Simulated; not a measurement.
# Charge state −3 of V_B in MgB2C2 (Pnnm), part 2 of 2

One charge state (−3) of a vacancy in MgB2C2 (Pnnm), run in a cell of 80 host atoms with 1 B taken out.

Plane-wave PAW DFT, PBEsol; relaxation and single points of a defect supercell at fixed charge in a uniform background.

So far: The starting structure; Relaxation, PBEsol.

## Step 3: Single point on the relaxed structure

Level of this step: plane-wave PAW DFT, PBEsol; single point of a charged defect supercell on the structure relaxed with PBEsol.

Defect states can disperse in a cell of this size, so the energy is taken again at a 2×2×2 shifted mesh, on the relaxed structure. This run also reports how far each state near the gap is spread.

The sampling is now a 2×2×2 shifted mesh.

qm3.point/input.yaml reads:

```yaml
crystal:
  checkpoint: "../qm3.relax.run"
  host: checkpoint
total_charge: -3
basis:
  ecutwfc: 420
  xc_grid: 2
hamiltonian:
  xc: pbesol
kpoints:
  mp_grid: { grid: [2, 2, 2], shift: [0.5, 0.5, 0.5] }
scf:
  occupations: { method: fermi_dirac, width: 0.01 }
  max_iter: 60
output:
  forces: true
  eigenvalues: true
  charged_corrections:
    epsilon: [10.49, 6.47, 9.37]
    static_epsilon: [15.98, 10.31, 13.23]
    defect_position: [0.423087, 0.806538, 0.5]
  eigenstates: { localisation: true }
  populations: true
checkpoint:
  read: "../qm3.relax.run"
  write: "../qm3.point.run"
  compress: false
  write_wavefunctions: false
  write_every: 100000
```

The run is started by

```sh
> dft run input.yaml --threads 4 --pin off --max-ram 6594MiB --backend cpu --events-out ev --progress --plain --runs-dir out
```

Numbers of over 12 decimals in the logs are rounded to 6 here.

Log:

```text
[...]
crystal.checkpoint: the structure is that of <dir>, a `relax` run, at its step 18: its result, under pbesol at a charge of -3 e; 79 atoms read, 0 with a starting moment; crystal.structure_sha256 for this input is
[...]
Crystal: 79 atoms, lattice volume = 732.606 Å³
Basis set: ecut = 420 eV, 14317 PW (Γ), exchange–correlation on 120×120×150 points (8 copies of the dense FFT grid, shifted against one another)
Bands: 271, of which v1, the nominal top of the filled ones, is band 192 counted from 1 (191 counted from 0)
Symmetry: 1 space group operations
[...]
k-points: 4 of 8 (time reversal used)
[...]
Stability of the state it starts from, as read at its close in the unpolarized treatment: not read negative (Ritz values of 1 − χ₀K, real part plus size of imaginary part, from 1.1 to 1.5, by its mixing steps under no symmetry)
[...]
iter 1 solved again at ethr=7.90e-5 eV; its pass at ethr=3.10e-3 eV (dr2=3.03e-1 eV) is discarded
[...]
SCF iter   8: F=-43200.143103 eV  HF=-43200.143103 eV  |F-HF|=5.12e-9  |Δ(HF+E_count)|=   1.18e-7  Δρ=1.95e-6  dr2=3.99e-8  ethr=2.60e-11  ⟨swp⟩=14.0  Hψ=5946  notcnv=0
SCF 1 converged in 8 iterations: F = -43200.143103 eV  dr2 = 3.99e-8
[...]
SCF converged after 8 iterations
Free energy (F): -43200.143103 eV
[...]
Internal energy: -43200.143103 eV  (E = F + TS)
E sigma→0 (E₀):  -43200.143103 eV
Fermi energy:    9.127349 eV
[...]
--- Forces (eV/Å), atoms counted from 1 ---
  atom   1  Mg    -0.06706044    -0.03776072     0.00442305
  atom   2  Mg     0.05140965    -0.06841146     0.02820443
  [... 19 atoms left out ...]
  atom  22  Mg     0.00091094    -0.16807266     0.10832265
  [... 4 atoms left out ...]
  atom  27  B     -0.13326715    -0.16941398     0.01540000
  atom  28  B     -0.03943927    -0.14866467    -0.23051692
  [... 5 atoms left out ...]
  atom  34  C     -0.21745510     0.04990630     0.19462097
  [... 7 atoms left out ...]
  atom  42  Mg     0.00156233    -0.16822167    -0.10831433
  [... 1 atom left out ...]
  atom  44  Mg     0.13121038     0.26315929    -0.00229412
  [... 2 atoms left out ...]
  atom  47  B     -0.13330842    -0.16992250    -0.01562546
  atom  48  B     -0.04005374    -0.14723667     0.23011625
  [... 4 atoms left out ...]
  atom  53  C     -0.21634517     0.04985648    -0.19315733
  [... 4 atoms left out ...]
  atom  58  C     -0.03597368    -0.01615754     0.00011378
  [... 21 atoms left out ...]
  max |Σ_I F_I| component: 9.64e-5 eV/Å
[...]
F Makov-Payne    = n/a  (the rows are of the electrons' constant alone; dft place-levels tells what screens the charge)
[...]
--- Band table (eV) ---
[...]
[... further k-points left out ...]
--- Löwdin populations: 79 sites ---
  site symbol       q [e]
     0     Mg      8.3222
     1     Mg      8.3155
  [... 19 atoms left out ...]
    21     Mg      8.3615
  [... 4 atoms left out ...]
    26      B      3.1973
    27      B      3.1300
  [... 5 atoms left out ...]
    33      C      5.0039
  [... 7 atoms left out ...]
    41     Mg      8.3614
  [... 1 atom left out ...]
    43     Mg      8.4759
  [... 2 atoms left out ...]
    46      B      3.1973
    47      B      3.1300
  [... 4 atoms left out ...]
    52      C      5.0039
  [... 4 atoms left out ...]
    57      C      4.9800
  [... 21 atoms left out ...]
  spilling = 0.005615 (of n_electrons = 384.000000)
```

It took 54 s on 4 threads of Arm Neoverse V2, shared host; peak memory 3.6 GiB.

Under PBEsol at a 2×2×2 shifted mesh the largest force component on this structure is 0.32 eV/Å, so it isn't at rest in these settings.

From eigenstates.tsv, first k-point; energies on the run's zero. The participation number counts the atoms that a state is spread over, of 79; bands count from 0.

```csv
spin,band,energy (eV),occupation,participation,largest share on,share
both,186,7.315,2.00,41.5,C54,0.08
both,187,7.346,2.00,39.2,C35,0.06
both,188,7.475,2.00,37.8,C58,0.07
both,189,7.629,2.00,50.4,C59,0.05
both,190,8.392,2.00,15.2,C58,0.19
both,191,8.815,2.00,11.7,C34,0.19
both,192,9.315,0.00,50.8,B65,0.05
both,193,9.547,0.00,46.2,B70,0.07
both,194,9.614,0.00,45.0,B6,0.08
both,195,9.713,0.00,55.5,B65,0.04
both,196,9.899,0.00,39.4,B64,0.07
```

Under PBEsol at the first k-point of a 2×2×2 shifted mesh, the highest filled state is spread over 12 of 79 atoms, and the lowest empty one, 0.50 eV above it, is spread over 51 of 79 atoms.

Löwdin populations of the atoms near the centre, and their excess over far atoms of the same element, which can also hold differences between inequivalent host sites (the log counts sites from 0):

```csv
atom,distance from the centre (Å),electrons,excess
Mg44,1.03,8.476,0.156
C53,1.79,5.004,0.355
C58,1.80,4.980,0.331
C34,1.80,5.004,0.355
Mg42,2.23,8.361,0.042
Mg22,2.24,8.361,0.042
B48,2.71,3.130,-0.053
B28,2.72,3.130,-0.053
```

From the caveats of place-levels on the PBEsol run of this state at a 2×2×2 shifted mesh, each cut to its opening words:

- charge −3: how wide its charge is, is not read beside other atoms or cores, and a band state would take no correction
- charge −3: the host's ions (past the first shell or, of a walk that freed a part, those that it held) aren't shown at rest: they stand up to 0.217 Å off their sites, 1.21 [...]
- charge −3: the far atoms show a dipole or second moment of the defect's charge, for which the correction takes or leaves out 0.098 eV: further moments aren't read, and [...]
- charge −3: its displacements don't fall off away from the defect: farther atoms stand 0.03 Å off the host's places

## Step 4: What came out

```yaml
charge: −3
total_moment: none, the run has no spin polarisation
energy_gained_in_the_first_finished_relaxation_of_this_state_as_set_up: 8.05 eV, from the randomly displaced start
largest_displacement_from_the_ideal_sites: 1.94 Å
atoms_nearest_to_the_centre: Mg 1.03, C 1.79, C 1.80, C 1.80, Mg 2.23, Mg 2.24 Å
highest_filled_state_at_the_first_k_point: spread over 12 of 79 atoms
lowest_empty_state_at_the_first_k_point: 0.50 eV above it, spread over 51 of 79 atoms
```

In words: At charge −3 the cell relaxes by 8.05 eV from its start (a figure that depends in part on that start) in its first finished relaxation; after the last one (PBEsol) atoms stand up to 1.94 Å from the ideal sites; at the first k-point the highest filled state is spread over 12 of 79 atoms and the lowest empty one lies 0.50 eV above it. place-levels (PBEsol) holds charge −3 at 0 μB, and puts (−2/−3) at 0.98 eV (no change of the lowest state) above the valence top, with a gap of 1.27 eV. The energy fell by 8.051 eV from the randomly displaced start; against the sites as typed, Mg44 ends farthest off, by 1.94 Å, once the mean shift is taken out. Filled and empty levels lie under 1 eV apart, and no spin-polarised run was made, so a triplet could lie lower. Limits: the images are only 8.5 Å apart; PBEsol makes the gap too small and tends to spread out bound carriers; force components of up to 0.32 eV/Å remain in a run at the final settings.

[Logs are printed without paths, hosts, clocks, repeated set-up lines and the standing remarks that a program may print on its own settings, such as how far it seeks lower states.]

[Hosts, paths, dates, database ids (printed as entryN), source tags and the programs' standing remarks are cut or masked in the printed files.]

[A defect's name tells the site on which it was built; relaxed atoms can leave that site.]

[For some hosts the program warned that the k-mesh of the response run may be too coarse for force constants and the static dielectric constant; such warnings are not shown here.]
